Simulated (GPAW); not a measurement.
# WS2 (Tungstenite): what the settings do to the optical spectrum

How far do the settings move the optical read-outs of WS2 (Tungstenite)? The cell comes from an older database entry, whose edges can differ from later determinations, mostly by under a per cent.

Main program and level: GPAW 26.7.0; DFT, LDA, plane-wave PAW (GPAW data sets), scalar-relativistic, RPA, optical limit.

The database entry behind the starting cell differs from later determinations by our own check (an axis about 1.4 % long against later determinations), so it need not match the best structure at ambient conditions.

## Step 1: Starting point

The structure is hexagonal, space group P6_3/mmc (No. 194). The conventional cell has a = 3.180 Å, b = 3.180 Å, c = 12.500 Å, α = 90.00°, β = 90.00°, γ = 120.00°. W has 6 S at 2.41 Å nearest. Nearest to S lie 3 W at 2.41 Å. Farther neighbours and most contacts between anions are not listed.

Coordinates:

```cif
data_structure
_symmetry_space_group_name_H-M 'P6_3/mmc'
_symmetry_Int_Tables_number 194
_cell_length_a 3.1800
_cell_length_b 3.1800
_cell_length_c 12.5000
_cell_angle_alpha 90.000
_cell_angle_beta 90.000
_cell_angle_gamma 120.000
_cell_volume 109.47
loop_
_atom_site_label
_atom_site_type_symbol
_atom_site_symmetry_multiplicity
_atom_site_Wyckoff_symbol
_atom_site_fract_x
_atom_site_fract_y
_atom_site_fract_z
_atom_site_occupancy
W1 W 2 c 0.66667 0.33333 0.75000 1
S1 S 4 f 0.66667 0.33333 0.37500 1
```

## Step 2: Bands for the response

The response needs many more empty bands than the density does.

This step: DFT, LDA, plane-wave PAW (GPAW data sets), scalar-relativistic, bands at fixed density (GPAW 26.7.0).

Contents of nscf.py:

```python
from ase.dft.bandgap import bandgap
from gpaw import GPAW, FermiDirac

calc = GPAW('gs.gpw').fixed_density(kpts={'size': (12, 12, 3), 'gamma': True}, nbands=110, convergence={'bands': 104},
                                    occupations=FermiDirac(0.001), txt='nscf.txt')
print('gap (eV)', bandgap(calc, output=None)[0])
print('direct gap (eV)', bandgap(calc, direct=True, output=None)[0])
print('top band over the Fermi level (eV)', min(calc.get_eigenvalues(kpt=k)[103] for k in range(len(calc.get_ibz_k_points()))) - calc.get_fermi_level())
calc.write('full.gpw', mode='all')
```

The run is started by

```console
$ OMP_NUM_THREADS=1 python nscf.py
```

Numbers of over 12 decimals in the logs are rounded to 6 here.

The program printed:

```text
Diagonalizing LCAO Hamiltonian
Converting LCAO to pw mode
convergence criteria:
- Maximum integral of absolute [eigenst]ate change: 4e-08 eV^2 / valence electron
maximum number of iterations: 150

SCF iterations
|iter     |      energy | eigst |  dens |
|iter:   1||             | +3.66 |       |
|iter:   2||             | +2.51 |       |
|iter:   3||             | +1.56 |       |
[...]
|iter:  24||             | -7.01 |       |
|iter:  25||             | -7.23 |       |
|iter:  26||             | -7.48c|       |
SCF steps: 26
  __  _  _
 | _ |_)|_||  |
 |__||  | ||/\| - 26.7.0

Versions:
  Python: 3.12.14
  ASE:    3.29.0
  Numpy:  2.5.5
  Scipy:  1.18.1
  Libxc:  7.0.0

Input parameters:
  mode=PW(ecut=500.0),
  convergence={'bands': 104},
  gpts=array([18, 18, 70]),
  kpts=MonkhorstPack(size=(12, 12, 3), gamma=True),
  maxiter=150,
  nbands=110,
  occupations=Occupations(name='fermi-dirac', width=0.001, fixmagmom=False),
  parallel={},
  xc=XC(name='LDA')

--- standard output ---
gap (eV) 0.968702
direct gap (eV) 1.718061
top band over the Fermi level (eV) 35.479805
```

Elapsed: 14 min, on 1 thread of Arm Neoverse V1, shared host; peak memory 0.47 GiB.

Numbers from this step:

| Quantity | Value |
| --- | --- |
| gap on the k-mesh | 0.9687 eV |
| direct gap on the mesh | 1.718 eV |

## Step 3: Dielectric function, RPA

Local fields let the induced charge screen the field inside the cell, which as a rule lowers ε, most along directions where the density is uneven.

This step: DFT, LDA, plane-wave PAW (GPAW data sets), scalar-relativistic, RPA, optical limit (GPAW 26.7.0).

Contents of df.py:

```python
from gpaw.response.df import DielectricFunction

df = DielectricFunction('full.gpw', frequencies={'type': 'nonlinear', 'domega0': 0.03, 'omega2': 8},
                        ecut=50,
                        eta=0.15,
                        nbands=104,
                        txt='df.txt')
for direction in ['x', 'z']:
    df.get_dielectric_function(xc='RPA', direction=direction, filename=f'df_{direction}.csv')
```

The run is started by

```console
$ OMP_NUM_THREADS=1 python df.py
```

The program printed:

```text
Using integrator: PointIntegrator
NonLinearFrequencyDescriptor(from 0.000 to 111.860 eV, 550 points)
Nonperiodic BCs:  [False False False]
Using integrator: PointIntegrator
NonLinearFrequencyDescriptor(from 0.000 to 111.860 eV, 550 points)
Nonperiodic BCs:  [False False False]

Calculating chi0 body with:
    Ground state adapter containing:
    Number of spins: 1
    Number of kpoints: 432
    Number of irreducible kpoints: 50
    Number of completely occupied states: 26
    Number of partially occupied states: 26

    Linear response parametrization:
    q_c: [0.0, 0.0, 0.0]
[...]
Calculating chi0 optical extensions with:
    Ground state adapter containing:
    Number of spins: 1
    Number of kpoints: 432
    Number of irreducible kpoints: 50
    Number of completely occupied states: 26
    Number of partially occupied states: 26

    Linear response parametrization:
    Number of frequency points: 550
    Planewave cutoff: 50.0
    Number of bands: 104
    Number of planewaves: 81
    Broadening (eta): 0.15
Integrating chi0 head and wings.

Symmetries of q_c:
    Direct symmetries (Uq -> q): 12
    Indirect symmetries (TUq -> q): 0
In total 12 allowed symmetries.

50 groups of equivalent kpoints. 88.425926% reduction.

Integral kind: spectral function wings
```

Run time: 1.8 min. Hardware: 1 thread; peak memory 0.44 GiB.

Read-outs, printed or worked out from the files:

```
electronic dielectric constant ε∞, mean over x, y and z (by symmetry where fewer were run) : 10.28
main peak of Im epsilon, first axis                                                        : 3.335 eV
```

Values under the direct gap are tails of Lorentzian lines. Im ε against photon energy; read off at these points:

```tsv
photon energy (eV)	E ∥ x	E ∥ z
0.00	0	0
0.50	0.151	0.0269
1.00	0.390	0.0624
1.50	1.23	0.126
2.00	3.23	0.313
2.50	12.0	1.95
3.00	15.5	3.56
3.34	16.1	2.93
3.50	15.6	2.76
4.00	12.6	2.40
4.50	13.2	2.29
4.61	13.7	2.16
5.00	11.5	2.31
5.50	8.68	2.18
6.00	9.22	2.45
6.50	7.30	2.66
7.00	6.40	2.91
7.50	5.34	3.32
8.00	4.12	3.66
8.50	4.25	4.35
9.00	3.58	5.27
9.50	3.87	6.07
10.00	3.44	5.77
10.50	3.18	5.19
11.00	3.58	5.82
11.50	3.09	7.65
12.00	2.64	5.34
12.50	2.25	3.49
13.00	2.10	2.64
13.50	1.86	2.03
```

The Im ε (E ∥ x) has its highest peak at 3.34 eV. 

## Step 4: Scissors of 0.4 eV

The gap is opened by hand; the transitions move up and the static response falls.

Changes to df.py since step 3:

```diff
@@ -6,2 +6,3 @@
                         nbands=104,
+                        eshift=0.4,
                         txt='df.txt')
```

The run is started by

```console
$ OMP_NUM_THREADS=1 python df.py
```

The program printed:

```text
Using integrator: PointIntegrator
NonLinearFrequencyDescriptor(from 0.000 to 111.860 eV, 550 points)
Nonperiodic BCs:  [False False False]
Using integrator: PointIntegrator
NonLinearFrequencyDescriptor(from 0.000 to 111.860 eV, 550 points)
Nonperiodic BCs:  [False False False]

Calculating chi0 body with:
    Ground state adapter containing:
    Number of spins: 1
    Number of kpoints: 432
    Number of irreducible kpoints: 50
    Number of completely occupied states: 26
    Number of partially occupied states: 26

    Linear response parametrization:
    q_c: [0.0, 0.0, 0.0]
[...]
Calculating chi0 optical extensions with:
    Ground state adapter containing:
    Number of spins: 1
    Number of kpoints: 432
    Number of irreducible kpoints: 50
    Number of completely occupied states: 26
    Number of partially occupied states: 26

    Linear response parametrization:
    Number of frequency points: 550
    Planewave cutoff: 50.0
    Number of bands: 104
    Number of planewaves: 81
    Broadening (eta): 0.15
Integrating chi0 head and wings.

Symmetries of q_c:
    Direct symmetries (Uq -> q): 12
    Indirect symmetries (TUq -> q): 0
In total 12 allowed symmetries.

50 groups of equivalent kpoints. 88.425926% reduction.

Integral kind: spectral function wings
```

Wall time 1.9 min (1 thread); peak memory 0.44 GiB.

Numbers from this step:

| Property | Result |
| --- | --- |
| electronic dielectric constant ε∞, mean over x, y and z (by symmetry where fewer were run) | 9.494 |
| main peak of Im epsilon, first axis | 3.737 eV |

The runs together, line E ∥ x. Table of Im ε, E ∥ x by photon energy; read off at these points:

```tsv
photon energy (eV)	base run	scissors of 0.4 eV
0.00	0	0
0.50	0.151	0.101
1.00	0.390	0.237
1.50	1.23	0.503
2.00	3.23	1.87
2.50	12.0	3.58
3.00	15.5	12.5
3.34	16.1	15.4
3.50	15.6	15.2
3.72	14.3	16.1
4.00	12.6	14.8
4.50	13.2	12.8
4.61	13.7	12.3
5.00	11.5	13.7
5.50	8.68	11.0
6.00	9.22	8.87
6.50	7.30	8.90
7.00	6.40	7.09
7.50	5.34	6.24
8.00	4.12	4.86
8.50	4.25	4.01
9.00	3.58	4.17
9.50	3.87	3.90
10.00	3.44	3.73
10.50	3.18	3.31
11.00	3.58	3.29
11.50	3.09	3.64
12.00	2.64	3.11
12.50	2.25	2.53
13.00	2.10	2.19
13.50	1.86	2.10
```

ε∞ goes from 10.3 to 9.49 and the main peak goes from 3.34 to 3.74 eV, at about the same cost with the bands' step included (this step alone took 1.9 min, against 1.8 min).

## Step 5: Scissors of 0.8 eV

A scissors shift moves all empty bands up rigidly, as a cheap stand-in for the quasiparticle correction.

Changes to df.py since step 4:

```diff
@@ -6,3 +6,3 @@
                         nbands=104,
-                        eshift=0.4,
+                        eshift=0.8,
                         txt='df.txt')
```

The run is started by

```console
$ OMP_NUM_THREADS=1 python df.py
```

The program printed:

```text
Using integrator: PointIntegrator
NonLinearFrequencyDescriptor(from 0.000 to 111.860 eV, 550 points)
Nonperiodic BCs:  [False False False]
Using integrator: PointIntegrator
NonLinearFrequencyDescriptor(from 0.000 to 111.860 eV, 550 points)
Nonperiodic BCs:  [False False False]

Calculating chi0 body with:
    Ground state adapter containing:
    Number of spins: 1
    Number of kpoints: 432
    Number of irreducible kpoints: 50
    Number of completely occupied states: 26
    Number of partially occupied states: 26

    Linear response parametrization:
    q_c: [0.0, 0.0, 0.0]
[...]
Calculating chi0 optical extensions with:
    Ground state adapter containing:
    Number of spins: 1
    Number of kpoints: 432
    Number of irreducible kpoints: 50
    Number of completely occupied states: 26
    Number of partially occupied states: 26

    Linear response parametrization:
    Number of frequency points: 550
    Planewave cutoff: 50.0
    Number of bands: 104
    Number of planewaves: 81
    Broadening (eta): 0.15
Integrating chi0 head and wings.

Symmetries of q_c:
    Direct symmetries (Uq -> q): 12
    Indirect symmetries (TUq -> q): 0
In total 12 allowed symmetries.

50 groups of equivalent kpoints. 88.425926% reduction.

Integral kind: spectral function wings
```

Wall time 1.8 min (1 thread); peak memory 0.44 GiB.

This step gave:

```
electronic dielectric constant ε∞, mean over x, y and z (by symmetry where fewer were run) : 8.849
main peak of Im epsilon, first axis                                                        : 4.132 eV
```

The runs together, line E ∥ x. Table of Im ε, E ∥ x by photon energy; read off at these points:

```tsv
photon energy (eV)	base run	scissors of 0.8 eV
0.00	0	0
0.50	0.151	0.0720
1.00	0.390	0.161
1.50	1.23	0.302
2.00	3.23	0.623
2.50	12.0	2.86
3.00	15.5	4.98
3.34	16.1	12.3
3.50	15.6	12.8
4.00	12.6	15.7
4.11	12.8	16.2
4.50	13.2	14.5
4.61	13.7	13.8
5.00	11.5	12.4
5.50	8.68	13.0
6.00	9.22	10.6
6.50	7.30	8.93
7.00	6.40	8.45
7.50	5.34	6.97
8.00	4.12	6.01
8.50	4.25	4.51
9.00	3.58	4.01
9.50	3.87	3.92
10.00	3.44	4.09
10.50	3.18	3.56
11.00	3.58	3.23
11.50	3.09	3.36
12.00	2.64	3.55
12.50	2.25	3.13
13.00	2.10	2.44
13.50	1.86	2.18
```

ε∞ goes from 10.3 to 8.85 and the main peak goes from 3.34 to 4.13 eV, at about the same cost with the bands' step included (this step alone took 1.8 min, against 1.8 min).

## Step 6: Scissors of 1.2 eV

Changes to df.py since step 5:

```diff
@@ -6,3 +6,3 @@
                         nbands=104,
-                        eshift=0.8,
+                        eshift=1.2,
                         txt='df.txt')
```

The run is started by

```console
$ OMP_NUM_THREADS=1 python df.py
```

The program printed:

```text
Using integrator: PointIntegrator
NonLinearFrequencyDescriptor(from 0.000 to 111.860 eV, 550 points)
Nonperiodic BCs:  [False False False]
Using integrator: PointIntegrator
NonLinearFrequencyDescriptor(from 0.000 to 111.860 eV, 550 points)
Nonperiodic BCs:  [False False False]

Calculating chi0 body with:
    Ground state adapter containing:
    Number of spins: 1
    Number of kpoints: 432
    Number of irreducible kpoints: 50
    Number of completely occupied states: 26
    Number of partially occupied states: 26

    Linear response parametrization:
    q_c: [0.0, 0.0, 0.0]
[...]
Calculating chi0 optical extensions with:
    Ground state adapter containing:
    Number of spins: 1
    Number of kpoints: 432
    Number of irreducible kpoints: 50
    Number of completely occupied states: 26
    Number of partially occupied states: 26

    Linear response parametrization:
    Number of frequency points: 550
    Planewave cutoff: 50.0
    Number of bands: 104
    Number of planewaves: 81
    Broadening (eta): 0.15
Integrating chi0 head and wings.

Symmetries of q_c:
    Direct symmetries (Uq -> q): 12
    Indirect symmetries (TUq -> q): 0
In total 12 allowed symmetries.

50 groups of equivalent kpoints. 88.425926% reduction.

Integral kind: spectral function wings
```

Run time: 1.8 min. Hardware: 1 thread; peak memory 0.44 GiB.

Read-outs, printed or worked out from the files:

| Property | Result |
| --- | --- |
| electronic dielectric constant ε∞, mean over x, y and z (by symmetry where fewer were run) | 8.310 |
| main peak of Im epsilon, first axis | 4.533 eV |

The runs together, line E ∥ x. Table of Im ε, E ∥ x by photon energy; read off at these points:

```tsv
photon energy (eV)	base run	scissors of 1.2 eV
0.00	0	0
0.50	0.151	0.0536
1.00	0.390	0.117
1.50	1.23	0.206
2.00	3.23	0.361
2.50	12.0	0.772
3.00	15.5	3.64
3.34	16.1	4.01
3.50	15.6	7.58
4.00	12.6	13.8
4.50	13.2	16.2
4.61	13.7	16.2
5.00	11.5	13.9
5.50	8.68	12.1
6.00	9.22	12.4
6.50	7.30	9.75
7.00	6.40	9.21
7.50	5.34	8.13
8.00	4.12	6.67
8.50	4.25	5.80
9.00	3.58	4.36
9.50	3.87	4.01
10.00	3.44	3.64
10.50	3.18	4.03
11.00	3.58	3.46
11.50	3.09	3.18
12.00	2.64	3.38
12.50	2.25	3.36
13.00	2.10	3.04
13.50	1.86	2.35
```

ε∞ goes from 10.3 to 8.31 and the main peak goes from 3.34 to 4.53 eV, at about the same cost with the bands' step included (this step alone took 1.8 min, against 1.8 min).

## Step 7: Scissors of 1.6 eV

Changes to df.py since step 6:

```diff
@@ -6,3 +6,3 @@
                         nbands=104,
-                        eshift=1.2,
+                        eshift=1.6,
                         txt='df.txt')
```

The run is started by

```console
$ OMP_NUM_THREADS=1 python df.py
```

The program printed:

```text
Using integrator: PointIntegrator
NonLinearFrequencyDescriptor(from 0.000 to 111.860 eV, 550 points)
Nonperiodic BCs:  [False False False]
Using integrator: PointIntegrator
NonLinearFrequencyDescriptor(from 0.000 to 111.860 eV, 550 points)
Nonperiodic BCs:  [False False False]

Calculating chi0 body with:
    Ground state adapter containing:
    Number of spins: 1
    Number of kpoints: 432
    Number of irreducible kpoints: 50
    Number of completely occupied states: 26
    Number of partially occupied states: 26

    Linear response parametrization:
    q_c: [0.0, 0.0, 0.0]
[...]
Calculating chi0 optical extensions with:
    Ground state adapter containing:
    Number of spins: 1
    Number of kpoints: 432
    Number of irreducible kpoints: 50
    Number of completely occupied states: 26
    Number of partially occupied states: 26

    Linear response parametrization:
    Number of frequency points: 550
    Planewave cutoff: 50.0
    Number of bands: 104
    Number of planewaves: 81
    Broadening (eta): 0.15
Integrating chi0 head and wings.

Symmetries of q_c:
    Direct symmetries (Uq -> q): 12
    Indirect symmetries (TUq -> q): 0
In total 12 allowed symmetries.

50 groups of equivalent kpoints. 88.425926% reduction.

Integral kind: spectral function wings
```

Wall time 1.8 min (1 thread); peak memory 0.44 GiB.

Numbers from this step:

```
electronic dielectric constant ε∞, mean over x, y and z (by symmetry where fewer were run) : 7.850
main peak of Im epsilon, first axis                                                        : 4.943 eV
```

The runs together, line E ∥ x. Im ε, E ∥ x against photon energy; read off at these points:

```tsv
photon energy (eV)	base run	scissors of 1.6 eV
0.00	0	0
0.50	0.151	0.0413
1.00	0.390	0.0884
1.50	1.23	0.150
2.00	3.23	0.244
2.50	12.0	0.421
3.00	15.5	0.983
3.34	16.1	3.27
3.50	15.6	3.63
4.00	12.6	10.4
4.50	13.2	15.1
4.61	13.7	15.7
4.93	12.0	16.3
5.00	11.5	16.2
5.50	8.68	13.0
6.00	9.22	12.5
6.50	7.30	12.2
7.00	6.40	8.95
7.50	5.34	9.44
8.00	4.12	7.79
8.50	4.25	6.53
9.00	3.58	5.68
9.50	3.87	4.25
10.00	3.44	4.09
10.50	3.18	3.50
11.00	3.58	3.93
11.50	3.09	3.49
12.00	2.64	3.15
12.50	2.25	3.47
13.00	2.10	3.19
13.50	1.86	2.83
```

ε∞ goes from 10.3 to 7.85 and the main peak goes from 3.34 to 4.94 eV, at about the same cost with the bands' step included (this step alone took 1.8 min, against 1.8 min).

## Step 8: Scissors of 2 eV

Changes to df.py since step 7:

```diff
@@ -6,3 +6,3 @@
                         nbands=104,
-                        eshift=1.6,
+                        eshift=2.0,
                         txt='df.txt')
```

The run is started by

```console
$ OMP_NUM_THREADS=1 python df.py
```

The program printed:

```text
Using integrator: PointIntegrator
NonLinearFrequencyDescriptor(from 0.000 to 111.860 eV, 550 points)
Nonperiodic BCs:  [False False False]
Using integrator: PointIntegrator
NonLinearFrequencyDescriptor(from 0.000 to 111.860 eV, 550 points)
Nonperiodic BCs:  [False False False]

Calculating chi0 body with:
    Ground state adapter containing:
    Number of spins: 1
    Number of kpoints: 432
    Number of irreducible kpoints: 50
    Number of completely occupied states: 26
    Number of partially occupied states: 26

    Linear response parametrization:
    q_c: [0.0, 0.0, 0.0]
[...]
Calculating chi0 optical extensions with:
    Ground state adapter containing:
    Number of spins: 1
    Number of kpoints: 432
    Number of irreducible kpoints: 50
    Number of completely occupied states: 26
    Number of partially occupied states: 26

    Linear response parametrization:
    Number of frequency points: 550
    Planewave cutoff: 50.0
    Number of bands: 104
    Number of planewaves: 81
    Broadening (eta): 0.15
Integrating chi0 head and wings.

Symmetries of q_c:
    Direct symmetries (Uq -> q): 12
    Indirect symmetries (TUq -> q): 0
In total 12 allowed symmetries.

50 groups of equivalent kpoints. 88.425926% reduction.

Integral kind: spectral function wings
```

It took 1.8 min on 1 thread; peak memory 0.44 GiB.

This step gave:

```
electronic dielectric constant ε∞, mean over x, y and z (by symmetry where fewer were run) : 7.453
main peak of Im epsilon, first axis                                                        : 5.337 eV
```

The runs together, line E ∥ x. The Im ε, E ∥ x by photon energy; read off at these points:

```tsv
photon energy (eV)	base run	scissors of 2 eV
0.00	0	0
0.50	0.151	0.0326
1.00	0.390	0.0690
1.50	1.23	0.114
2.00	3.23	0.178
2.50	12.0	0.280
3.00	15.5	0.488
3.34	16.1	0.859
3.50	15.6	1.32
4.00	12.6	3.32
4.50	13.2	12.1
4.61	13.7	12.6
5.00	11.5	15.7
5.32	9.52	16.3
5.50	8.68	15.8
6.00	9.22	12.7
6.50	7.30	13.3
7.00	6.40	11.6
7.50	5.34	8.74
8.00	4.12	9.27
8.50	4.25	7.35
9.00	3.58	6.45
9.50	3.87	5.35
10.00	3.44	4.14
10.50	3.18	4.26
11.00	3.58	3.61
11.50	3.09	3.88
12.00	2.64	3.45
12.50	2.25	3.20
13.00	2.10	3.60
13.50	1.86	3.11
```

ε∞ goes from 10.3 to 7.45 and the main peak goes from 3.34 to 5.34 eV, at about the same cost with the bands' step included (this step alone took 1.8 min, against 1.8 min).

## Step 9: Runs side by side

Times include the step that made the bands; memory is that of the last step alone.

Times are for 1 thread of Arm Neoverse V1, shared host. Results by setting:

```tsv
no.	run	electronic dielectric constant ε∞, mean over x, y and z (by symmetry where fewer were run)	main peak of Im epsilon, first axis (eV)	time	memory (GiB)
1	dielectric function, RPA	10.28	3.335	16 min	0.44
2	scissors of 0.4 eV	9.494	3.737	16 min	0.44
3	scissors of 0.8 eV	8.849	4.132	16 min	0.44
4	scissors of 1.2 eV	8.310	4.533	16 min	0.44
5	scissors of 1.6 eV	7.850	4.943	16 min	0.44
6	scissors of 2 eV	7.453	5.337	16 min	0.44
```

## Step 10: What came out

| Property | Result |
| --- | --- |
| electronic dielectric constant ε∞, mean over x, y and z (by symmetry where fewer were run) (RPA) | 10.3 |
| main peak of Im epsilon, first axis | 3.34 eV |

In words: ε∞ moves most in “scissors of 2 eV” (-28 %), “scissors of 1.6 eV” (-24 %) and “scissors of 1.2 eV” (-19 %). On the mesh the gap is 0.97 eV and the least direct gap 1.72 eV, so on this mesh the band edges lie at different points. Across the runs of step 9 the electronic dielectric constant ε∞, mean over x, y and z (by symmetry where fewer were run) runs from 7.45 (scissors of 2 eV) to 10.3 (dielectric function, RPA). Excitons and phonon-assisted transitions are missing; LDA gaps are as a rule too small, which pulls the onset down and ε∞ up. Spin-orbit coupling is left out although heavy atoms are present. The sum runs over mesh points, so small or evenly spaced maxima can still be ripples of the mesh. In this version of GPAW the matrix elements of the optical limit are incomplete, which can lower ε − 1 by up to a tenth where first-row anions or d states rule, and shift it by more in d metals.

[Machine, clock and banner lines and Python warnings are left out of the logs.]

[Logs are printed without paths, hosts, clocks, repeated set-up lines and the standing remarks that a program may print on its own settings, such as how far it seeks lower states.]

[Hosts, paths, dates, database ids (printed as entryN), source tags and the programs' standing remarks are cut or masked in the printed files.]
